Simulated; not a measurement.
**V_B in BP (F-43m), charge +1**

Aim: the structure, spin and electronic states of V_B in BP (F-43m) with charge +1. The model is a cell of 54 host atoms with 1 B taken out.

Main program and level: unnamed code; plane-wave PAW DFT, r2SCAN; relaxation and single points of a defect supercell at fixed charge in a uniform background.

## (1) The starting structure

The cell holds 53 atoms: 26 B and 27 P. Cell: a = 9.767 Å, b = 9.767 Å, c = 9.767 Å, α = 60.0°, β = 60.0°, γ = 60.0°. It derives from BP (space group F-43m). Nearest the centre at fractional (0.667, 0.333, 0.667): P40 at 1.99 Å, P22 at 1.99 Å, P24 at 1.99 Å, P28 at 1.99 Å, B9 at 3.26 Å, B25 at 3.26 Å, B29 at 3.26 Å, B5 at 3.26 Å. The cell carries charge +1.

Known beforehand: the electronic dielectric constant, 9.31, and the static one, 9.42, computed on the host (DFPT, PBEsol, on the r2SCAN cell), and a cell off the functional's own equilibrium shifts the ionic part.

The relaxed host is scaled by +1.5 % along all axes; the dielectric constants are those of the unstrained host.

The cell's shortest repeat is 9.8 Å.

## (2) Relaxation, r2SCAN

Random displacements of about 0.05 Å break the site symmetry at the start, so that the relaxation can reach a distorted minimum if there is one. Forces are taken on a 2×2×2 shifted mesh. The cell holds 1 electron fewer than the neutral one, with a uniform background that keeps it neutral on the whole.

Input file qp1.relax/input.yaml:

```yaml
crystal:
  lattice:
    - [0.0, 6.90662457, 6.90662457]
    - [6.90662457, 0.0, 6.90662457]
    - [6.90662457, 6.90662457, 0.0]
  atoms:
    - { symbol: B, position: [0.0, 0.0, 0.0] }
    - { symbol: P, position: [0.25, 0.25, 0.25] }
    - { symbol: B, position: [0.0, 0.0, 0.33333333] }
    - { symbol: P, position: [0.25, 0.25, 0.58333333] }
    - { symbol: B, position: [0.0, 0.0, 0.66666667] }
    - { symbol: P, position: [0.25, 0.25, 0.91666667] }
    - { symbol: B, position: [0.0, 0.33333333, 0.0] }
    - { symbol: P, position: [0.25, 0.58333333, 0.25] }
    - { symbol: B, position: [0.0, 0.33333333, 0.33333333] }
    - { symbol: P, position: [0.25, 0.58333333, 0.58333333] }
    - { symbol: B, position: [0.0, 0.33333333, 0.66666667] }
    - { symbol: P, position: [0.25, 0.58333333, 0.91666667] }
    - { symbol: B, position: [0.0, 0.66666667, 0.0] }
    - { symbol: P, position: [0.25, 0.91666667, 0.25] }
    - { symbol: B, position: [0.0, 0.66666667, 0.33333333] }
    - { symbol: P, position: [0.25, 0.91666667, 0.58333333] }
    - { symbol: B, position: [0.0, 0.66666667, 0.66666667] }
    - { symbol: P, position: [0.25, 0.91666667, 0.91666667] }
    - { symbol: B, position: [0.33333333, 0.0, 0.0] }
    - { symbol: P, position: [0.58333333, 0.25, 0.25] }
    - { symbol: B, position: [0.33333333, 0.0, 0.33333333] }
    - { symbol: P, position: [0.58333333, 0.25, 0.58333333] }
    - { symbol: B, position: [0.33333333, 0.0, 0.66666667] }
    - { symbol: P, position: [0.58333333, 0.25, 0.91666667] }
    - { symbol: B, position: [0.33333333, 0.33333333, 0.0] }
    - { symbol: P, position: [0.58333333, 0.58333333, 0.25] }
    - { symbol: B, position: [0.33333333, 0.33333333, 0.33333333] }
    - { symbol: P, position: [0.58333333, 0.58333333, 0.58333333] }
    - { symbol: B, position: [0.33333333, 0.33333333, 0.66666667] }
    - { symbol: P, position: [0.58333333, 0.58333333, 0.91666667] }
    - { symbol: B, position: [0.33333333, 0.66666667, 0.0] }
    - { symbol: P, position: [0.58333333, 0.91666667, 0.25] }
    - { symbol: B, position: [0.33333333, 0.66666667, 0.33333333] }
    - { symbol: P, position: [0.58333333, 0.91666667, 0.58333333] }
    - { symbol: B, position: [0.33333333, 0.66666667, 0.66666667] }
    - { symbol: P, position: [0.58333333, 0.91666667, 0.91666667] }
    - { symbol: B, position: [0.66666667, 0.0, 0.0] }
    - { symbol: P, position: [0.91666667, 0.25, 0.25] }
    - { symbol: B, position: [0.66666667, 0.0, 0.33333333] }
    - { symbol: P, position: [0.91666667, 0.25, 0.58333333] }
    - { symbol: B, position: [0.66666667, 0.0, 0.66666667] }
    - { symbol: P, position: [0.91666667, 0.25, 0.91666667] }
    - { symbol: B, position: [0.66666667, 0.33333333, 0.0] }
    - { symbol: P, position: [0.91666667, 0.58333333, 0.25] }
    - { symbol: B, position: [0.66666667, 0.33333333, 0.33333333] }
    - { symbol: P, position: [0.91666667, 0.58333333, 0.58333333] }
    - { symbol: P, position: [0.91666667, 0.58333333, 0.91666667] }
    - { symbol: B, position: [0.66666667, 0.66666667, 0.0] }
    - { symbol: P, position: [0.91666667, 0.91666667, 0.25] }
    - { symbol: B, position: [0.66666667, 0.66666667, 0.33333333] }
    - { symbol: P, position: [0.91666667, 0.91666667, 0.58333333] }
    - { symbol: B, position: [0.66666667, 0.66666667, 0.66666667] }
    - { symbol: P, position: [0.91666667, 0.91666667, 0.91666667] }
  host:
    repeats: [3, 3, 3]
    atoms:
      - { symbol: B, position: [0.0, 0.0, 0.0] }
      - { symbol: P, position: [0.75, 0.75, 0.75] }
total_charge: 1
basis:
  ecutwfc: 500
  xc_grid: 2
hamiltonian:
  xc: r2scan
  pseudopotentials: { kind: paw, paw: { folder: soft_1 } }
kpoints:
  mp_grid: { grid: [2, 2, 2], shift: [0.5, 0.5, 0.5] }
scf:
  occupations: { method: fixed }
  max_iter: 100
output:
  forces: true
  charged_corrections:
    epsilon: 9.31
    static_epsilon: 9.42
    defect_position: [0.666667, 0.333333, 0.666667]
relax:
  f_tol: 0.02
  max_steps: 80
  random_displacement: { amplitude: 0.05, seed: 6617 }
checkpoint:
  write: "../qp1.relax.run"
  compress: false
  write_wavefunctions: true
  write_every: 100000
```

Run with:

```bash
$ dft run input.yaml --threads 4 --pin off --max-ram 7536MiB --backend cpu --events-out ev --progress --plain --runs-dir out
```

Numbers of over 12 decimals in the logs are rounded to 6 here.

The program printed:

```text
[... repeated set-up lines and file paths are left out, and long positions are rounded to six places ...]
Engine: dft, aarch64-unknown-linux-gnu
Pseudopotentials: kind: paw
Pseudopotential: B, paw, valence charge 3, recommended cutoff 500 eV (meta_gga), soft_1/B.paw
Pseudopotential: P, paw, valence charge 5, recommended cutoff 500 eV (meta_gga), soft_1/P.paw
Functional definition: r2SCAN
  parameter k0 = 0.174
  parameter k1 = 0.065
  parameter a1 = 4.9479
  exchange = r2scan_x(k0 = k0, k1 = k1, a1 = a1)
  correlation = r2scan_c
Crystal: 53 atoms, lattice volume = 658.912 Å³
Basis set: ecut = 500 eV, 16625 PW (Γ), exchange–correlation on 144×144×144 points (8 copies of the dense FFT grid, shifted against one another)
Bands: 159, of which v1, the nominal top of the filled ones, is band 106 counted from 1 (105 counted from 0)
Symmetry: 1 space group operations
k-points: 4 of 8 (time reversal used)
Non-local potential: B, projectors of the file, l = 0: 2, l = 1: 2, l = 2: 1
Non-local potential: P, projectors of the file, l = 0: 2, l = 1: 2, l = 2: 1
PAW form: soft (Blöchl's): semilocal exchange-correlation on the pseudo side does not see the compensation charge
PAW frozen core: B, regenerated for the run's functional (the file was generated under x = pbe(κ = 0.804, μ = 0.219515), c = pbe(β = 0.066725))
PAW frozen core: P, regenerated for the run's functional (the file was generated under x = pbe(κ = 0.804, μ = 0.219515), c = pbe(β = 0.066725))
PAW one-centre angular grid: B, 302 points (default); XC on 223 of its mesh's 2233 points in the sphere
PAW one-centre angular grid: P, 302 points (default); XC on 160 Gauss nodes
Initial density: superposition of atomic densities (chi_scale 0.1, normalization cell, long waves kept (reshape's long-wave potential 0.02 eV rms))
Initial wavefunctions: pseudopotential atomic-orbital guess
Functional: x = r2scan, c = r2scan; τ floored in thin density (d = 2e-4 eV/Å³)
SCF iter   1: F=—  HF=-24606.403476 eV  |F-HF|=—  |Δ(HF+E_count)|=         —  Δρ=7.95e-2  dr2=4.84e1  dr2_τ=4.86e0  ethr=3.10e-3  ⟨swp⟩=5.0  Hψ=2324  notcnv=0  defer=197
preconditioner: auto → Resta (q_TF=auto, 2.258 Å⁻¹)  ε∞=4.5  [insulator: Δε(μ)=0.234 eV  Ē_g=11.268 eV  n_scr=136 (ndim 8)  ℏωp=21.1 eV  f_vac=0.000  ε∞_Penn≈4.5]
SCF iter   2: F=—  HF=-24597.381539 eV  |F-HF|=—  |Δ(HF+E_count)|=    9.02e0  Δρ=3.88e-2  dr2=9.46e0  dr2_τ=2.22e-1  ethr=3.10e-3  ⟨swp⟩=3.0  Hψ=1106  notcnv=0  defer=204
SCF iter   3: F=—  HF=-24596.585998 eV  |F-HF|=—  |Δ(HF+E_count)|=   7.96e-1  Δρ=9.01e-3  dr2=5.59e-1  dr2_τ=1.58e-2  ethr=3.10e-3  ⟨swp⟩=3.0  Hψ=1096  notcnv=0  defer=204
SCF iter   4: F=—  HF=-24596.613672 eV  |F-HF|=—  |Δ(HF+E_count)|=   2.77e-2  Δρ=1.39e-3  dr2=1.31e-2  dr2_τ=7.64e-4  ethr=2.64e-4  ⟨swp⟩=3.0  Hψ=879  notcnv=0  defer=204
SCF iter   5: F=—  HF=-24596.617970 eV  |F-HF|=—  |Δ(HF+E_count)|=   4.30e-3  Δρ=4.98e-4  dr2=3.98e-3  dr2_τ=1.15e-4  ethr=6.19e-6  ⟨swp⟩=3.0  Hψ=790  notcnv=0  defer=204
SCF iter   6: F=—  HF=-24596.617469 eV  |F-HF|=—  |Δ(HF+E_count)|=   5.02e-4  Δρ=1.34e-4  dr2=1.48e-4  dr2_τ=6.56e-6  ethr=1.88e-6  ⟨swp⟩=2.0  Hψ=766  notcnv=0  defer=204
SCF iter   7: F=-24596.617500 eV  HF=-24596.617499 eV  |F-HF|=9.37e-7  |Δ(HF+E_count)|=   3.06e-5  Δρ=3.25e-5  dr2=4.98e-6  dr2_τ=3.10e-7  ethr=4.72e-9  ⟨swp⟩=3.5  Hψ=2495  notcnv=0
SCF 1 converged in 7 iterations: F = -24596.617500 eV  dr2 = 4.98e-6
  greatest PAW one-centre occupation: 0.780 electrons in one spin orbital (limit 2), on the P atom at site 27 (counted from 0), in its partial waves of l = 0
relax step   1: F+E_penalty+E_count = -24596.61750012 eV  Δ(F+E_penalty+E_count) = +0.000e0 eV  max|allowed force component| = 1.657e0 eV/Å  Δτ_max = 0.0000 Å  (7 SCF iters, dr2 threshold 1.00e-5 eV, accepted)
[... the SCF cycles and remarks between the steps are left out from here to the last step ...]
relax step   2: F+E_penalty+E_count = -24597.74398109 eV  Δ(F+E_penalty+E_count) = -1.126e0 eV  max|allowed force component| = 8.761e-1 eV/Å  Δτ_max = 0.1267 Å  (5 SCF iters, dr2 threshold 1.00e-4 eV, accepted)
relax step   3: F+E_penalty+E_count = -24598.07645636 eV  Δ(F+E_penalty+E_count) = -3.325e-1 eV  max|allowed force component| = 5.181e-2 eV/Å  Δτ_max = 0.0598 Å  (5 SCF iters, dr2 threshold 4.80e-5 eV, accepted)
relax step   4: F+E_penalty+E_count = -24598.07702329 eV  Δ(F+E_penalty+E_count) = -5.669e-4 eV  max|allowed force component| = 2.412e-2 eV/Å  Δτ_max = 0.0152 Å  (5 SCF iters, accepted)
SCF iter   1: F=—  HF=-24598.077502 eV  |F-HF|=—  |Δ(HF+E_count)|=         —  Δρ=1.60e-4  dr2=1.66e-4  dr2_τ=9.99e-5  ethr=8.39e-7  ⟨swp⟩=5.0  Hψ=1297  notcnv=0  defer=204
SCF iter   2: F=—  HF=-24598.077622 eV  |F-HF|=—  |Δ(HF+E_count)|=   1.20e-4  Δρ=8.79e-5  dr2=3.84e-5  dr2_τ=3.78e-7  ethr=7.82e-8  ⟨swp⟩=2.0  Hψ=1006  notcnv=0  defer=204
SCF iter   3: F=—  HF=-24598.077417 eV  |F-HF|=—  |Δ(HF+E_count)|=   2.04e-4  Δρ=1.68e-5  dr2=2.63e-6  dr2_τ=9.25e-8  ethr=1.81e-8  ⟨swp⟩=2.8  Hψ=823  notcnv=0  defer=204
SCF iter   4: F=—  HF=-24598.077418 eV  |F-HF|=—  |Δ(HF+E_count)|=   6.95e-8  Δρ=5.00e-6  dr2=1.69e-7  dr2_τ=5.52e-9  ethr=1.24e-9  ⟨swp⟩=2.5  Hψ=876  notcnv=0  defer=204
SCF iter   5: F=-24598.077418 eV  HF=-24598.077418 eV  |F-HF|=1.24e-9  |Δ(HF+E_count)|=   5.39e-8  Δρ=1.29e-6  dr2=1.49e-8  dr2_τ=5.74e-10  ethr=4.72e-11  ⟨swp⟩=5.0  Hψ=1935  notcnv=0
SCF 5 converged in 5 iterations: F = -24598.077418 eV  dr2 = 1.49e-8
relax step   5: F+E_penalty+E_count = -24598.07741760 eV  Δ(F+E_penalty+E_count) = -3.943e-4 eV  max|allowed force component| = 7.673e-3 eV/Å  Δτ_max = 0.0067 Å  (5 SCF iters, accepted)
NSCF: frozen V_eff on 4 k-points
the band table was solved once a step of the walk had ended and its energy, with any forces and stress, was formed, with the checks that follow a solve (3966 applications of the Hamiltonian). They found nothing against the state; [...]
iter 1 solved again at ethr=7.02e-12 eV; its pass at ethr=3.10e-3 eV (dr2=1.49e-8 eV) is discarded
SCF iter   1: F=—  HF=-24598.077418 eV  |F-HF|=—  |Δ(HF+E_count)|=         —  Δρ=1.29e-6  dr2=1.49e-8  dr2_τ=5.75e-10  ethr=7.02e-12  ⟨swp⟩=1.0  Hψ=1768  notcnv=0
SCF iter   2: F=-24598.077418 eV  HF=-24598.077418 eV  |F-HF|=1.67e-9  |Δ(HF+E_count)|=   1.84e-9  Δρ=7.45e-7  dr2=3.68e-9  dr2_τ=6.90e-11  ethr=7.02e-12  ⟨swp⟩=3.8  Hψ=1315  notcnv=0
SCF 6 converged in 2 iterations: F = -24598.077418 eV  dr2 = 3.68e-9
NSCF: frozen V_eff on 4 k-points
the band table was solved once a step of the walk had ended and its energy, with any forces and stress, was formed, with the checks that follow a solve (2468 applications of the Hamiltonian). They found nothing against the state; [...]
SCF converged after 2 iterations
Free energy (F): -24598.077418 eV
Harris-Foulkes:  -24598.077418 eV  (|F-HF|=1.67e-9)
Internal energy: -24598.077418 eV  (E = F + TS)
E sigma→0 (E₀):  -24598.077418 eV
Fermi energy:    8.581863 eV
--- Per-component energies (eV) ---
  E_band       = 376.049958
  E_kinetic    = 3123.784042
  E_local      = -1822.652015  (includes V_loc(G=0)·N_el)
  E_nonlocal   = 1036.542394
  E_hartree    = 515.128200
  E_xc         = -2672.572954
  E_vxc        = -2851.026111  (∫ρ·V_xc dr)
  E_paw        = -17348.869852  (= ΣΔE_a)
  E_vpaw       = -270.551033  (= ΣTr[D̂ρ^β])
  E_aug_tail   = 0.000002  (compensation charges beyond the density's cutoff)
  E_vtau       = 129.695990  (kinetic-family band-sum trace: ∫τ·v_τ [+ j·A + Jᵃ·Aᵃ] dr)
  E_ewald      = -7426.504997
  E_core_change = -2.932238  (= ΣΔE_core)
  E_smearing   = -0.000000  (= −TS)
  E_closure    = 0.000000  (closes the sum)
  E_deformation_potential = 15.330635  (in the stress; not in F)
  Σ components = -24598.077418   (vs F -24598.077418, Δ=0.00e0)
--- Forces (eV/Å), atoms counted from 1 ---
  atom   1  B      0.00049082    -0.00015491     0.00017082
  atom   2  P     -0.00044889     0.00769891     0.00323498
  [... 2 atoms left out ...]
  atom   5  B     -0.00683144     0.00507263    -0.00055358
  [... 5 atoms left out ...]
  atom  11  B      0.00134313     0.00350696     0.00397037
  [... 10 atoms left out ...]
  atom  22  P      0.00120219     0.00190001     0.00211560
  [... 1 atom left out ...]
  atom  24  P     -0.00101687    -0.00269976     0.00217413
  atom  25  B      0.00472499    -0.00036999    -0.00466187
  [... 2 atoms left out ...]
  atom  28  P     -0.00119861     0.00186208    -0.00310184
  [... 8 atoms left out ...]
  atom  37  B      0.00203054     0.00308715    -0.00486851
  [... 2 atoms left out ...]
  atom  40  P     -0.00092331    -0.00378789    -0.00071988
  [... 2 atoms left out ...]
  atom  43  B      0.00410169     0.00442593    -0.00064734
  [... 8 atoms left out ...]
  atom  52  B      0.00402481    -0.00299734     0.00426110
  [... 1 atom left out ...]
  max |Σ_I F_I| component: 3.99e-3 eV/Å
--- Charged-cell corrections in eV (Makov–Payne, q = +1.000 e, ε = 9.420) ---
  F (periodic)     = -24598.077418  (uncorrected; the corrections below are reported, never added to it)
  E_corr1          = +0.253689  (monopole, q²α_M/2εL)
  F Makov-Payne    = -24597.823729  (F + E_corr1; no measured alignment; for a localised charge, not one spread in a band: unchecked)
  no potential alignment in this run, which stands beside a crystal: run the host's input off dft write-host-input, and read the two finished runs by dft place-levels (neither reads a slab, a wire or a sheet, whose cell leaves a vacuum)
--- Band table (eV) ---
  k-point 0: bands = ["-7.2663", "-6.2873", "-5.6825", "-5.6823", [... 151 left out ...] "14.2890", "14.6572", "14.6960", "14.6962"]
  k-point 1: bands = ["-6.9421", "-6.6072", "-6.2645", "-5.9847", [... 151 left out ...] "14.6171", "14.6845", "14.6922", "14.7605"]
  [... further k-points left out ...]
--- Relaxed structure (5 steps of the walk, 5 accepted, 0 SCFs on fresh bases) ---
  F+E_penalty+E_count = -24598.07741760 eV   max|allowed force component| = 7.673e-3 eV/Å
  atoms:
    - { symbol: B, position: [0.000462, 0.000167, -0.000629] }
    - { symbol: P, position: [0.251430, 0.249223, 0.250362] }
    [... 2 atoms left out ...]
    - { symbol: B, position: [-0.001683, 0.000410, 0.667032] }
    [... 5 atoms left out ...]
    - { symbol: B, position: [-0.001349, 0.334408, 0.667033] }
    [... 10 atoms left out ...]
    - { symbol: P, position: [0.577714, 0.244006, 0.576631] }
    [... 1 atom left out ...]
    - { symbol: P, position: [0.579775, 0.246023, 0.929246] }
    - { symbol: B, position: [0.334112, 0.334392, -0.002763] }
    [... 2 atoms left out ...]
    - { symbol: P, position: [0.579753, 0.596658, 0.578650] }
    [... 8 atoms left out ...]
    - { symbol: B, position: [0.668137, 0.000366, -0.002759] }
    [... 2 atoms left out ...]
    - { symbol: P, position: [0.930314, 0.246062, 0.578681] }
    [... 2 atoms left out ...]
    - { symbol: B, position: [0.668127, 0.334413, -0.002452] }
    [... 8 atoms left out ...]
    - { symbol: B, position: [0.668129, 0.664938, 0.667037] }
    [... 1 atom left out ...]
```

Run time: 2.3 min. Hardware: 4 threads of Arm Neoverse V1, shared host; peak memory 3 GiB; 8.8 min of CPU time.

The steps of the relaxation:

| step | energy less that of the first step (eV) | largest force component (eV/Å) |
| --- | --- | --- |
| 1 | 0.0000 | 1.6565 |
| 2 | -1.1265 | 0.8761 |
| 3 | -1.4590 | 0.0518 |
| 4 | -1.4595 | 0.0241 |
| 5 | -1.4599 | 0.0077 |

The atoms that moved most (Å, from the sites as typed, ahead of the random displacement, the mean shift of all atoms taken out):

```
atom      dx      dy      dz  length
 P22  -0.084  -0.084  -0.084   0.145
 P28   0.063  -0.056   0.063   0.106
 P24   0.063   0.063  -0.056   0.106
 P40  -0.056   0.063   0.063   0.105
  B5   0.009  -0.008  -0.013   0.017
 B37  -0.013  -0.008   0.009   0.017
 B25  -0.008  -0.013   0.009   0.017
 B35  -0.008   0.009  -0.013   0.017
```

The largest force component ends at 0.0077 eV/Å, within the tolerance of 0.02 eV/Å. The energy fell by 1.46 eV, counted from the randomly displaced start.

The atoms nearest to the centre after the run:

| atom | distance (Å) |
| --- | --- |
| P24 | 2.094 |
| P28 | 2.100 |
| P40 | 2.103 |
| P22 | 2.140 |
| B25 | 3.239 |
| B37 | 3.241 |
| B35 | 3.242 |
| B43 | 3.244 |
| B5 | 3.246 |
| B50 | 3.248 |
| B52 | 3.248 |
| B9 | 3.250 |
| B11 | 3.250 |
| B29 | 3.251 |
| B41 | 3.252 |
| B45 | 3.256 |

(Continued in part 2 of 2.)

[Logs are printed without paths, hosts, clocks, repeated set-up lines and the standing remarks that a program may print on its own settings, such as how far it seeks lower states.]

[Hosts, paths, dates, database ids (printed as entryN), source tags and the programs' standing remarks are cut or masked in the printed files.]

[A defect's name tells the site on which it was built; relaxed atoms can leave that site.]

[For some hosts the program warned that the k-mesh of the response run may be too coarse for force constants and the static dielectric constant; such warnings are not shown here.]
